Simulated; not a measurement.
# Direct or indirect: Cs2TiF6 (P-3m1)

```yaml
crystal:
  lattice:
    - [6.21300, 0.00000, 0.00000]
    - [-3.10650, 5.38062, 0.00000]
    - [0.00000, 0.00000, 5.00400]
  atoms:
    - { symbol: Cs, position: [0.33333, 0.66667, 0.69280] }
    - { symbol: Cs, position: [0.66667, 0.33333, 0.30720] }
    - { symbol: Ti, position: [0.00000, 0.00000, 0.00000] }
    - { symbol: F, position: [0.85600, 0.71200, 0.79170] }
    - { symbol: F, position: [0.28800, 0.14400, 0.79170] }
    - { symbol: F, position: [0.85600, 0.14400, 0.79170] }
    - { symbol: F, position: [0.71200, 0.85600, 0.20830] }
    - { symbol: F, position: [0.14400, 0.28800, 0.20830] }
    - { symbol: F, position: [0.14400, 0.85600, 0.20830] }
```

Method: PBE, independent particles, without spin-orbit coupling, line width 0.1 eV (Gaussian). The band structure gives a fundamental gap of 5.17 eV. The spectrum of vertical transitions near the edge:

| E (eV) | Im ε, E ∥ xy | Im ε, E ∥ z |
| --- | --- | --- |
| 4.68 | 0.00 | 0.00 |
| 4.80 | 0.00 | 0.00 |
| 4.92 | 0.00 | 0.00 |
| 5.04 | 0.00 | 0.00 |
| 5.16 | 0.04 | 0.11 |
| 5.28 | 0.17 | 0.58 |
| 5.40 | 0.31 | 1.39 |
| 5.52 | 1.38 | 3.25 |
| 5.64 | 3.78 | 5.90 |
| 5.76 | 5.83 | 4.52 |
| 5.88 | 5.31 | 3.33 |
| 6.00 | 4.22 | 1.15 |
| 6.12 | 1.58 | 0.23 |
| 6.24 | 0.14 | 0.03 |
| 6.36 | 0.20 | 0.13 |
| 6.48 | 0.92 | 0.63 |

Question: Is the gap direct or indirect, and about where do vertical transitions set in?

Answer: Direct: the band path has its least direct gap at the fundamental one, 5.17 eV, and the curves rise from there. Lines are broadened by 0.1 eV, which spreads the edge.

Run times and hardware (PBE, Cs2TiF6, 9 atoms, k-mesh 4×4×5, cutoff 420 eV), all on 4 threads of Intel Xeon 6975P-C (Granite Rapids), shared host:

| run | dense mesh | wall time |
| --- | --- | --- |
| SCF and bands | – | 2.6 s |
| SCF and optical response | 6×6×4 | 38 s |

[Logs are printed without paths, hosts, clocks, repeated set-up lines and the standing remarks that a program may print on its own settings, such as how far it seeks lower states.]
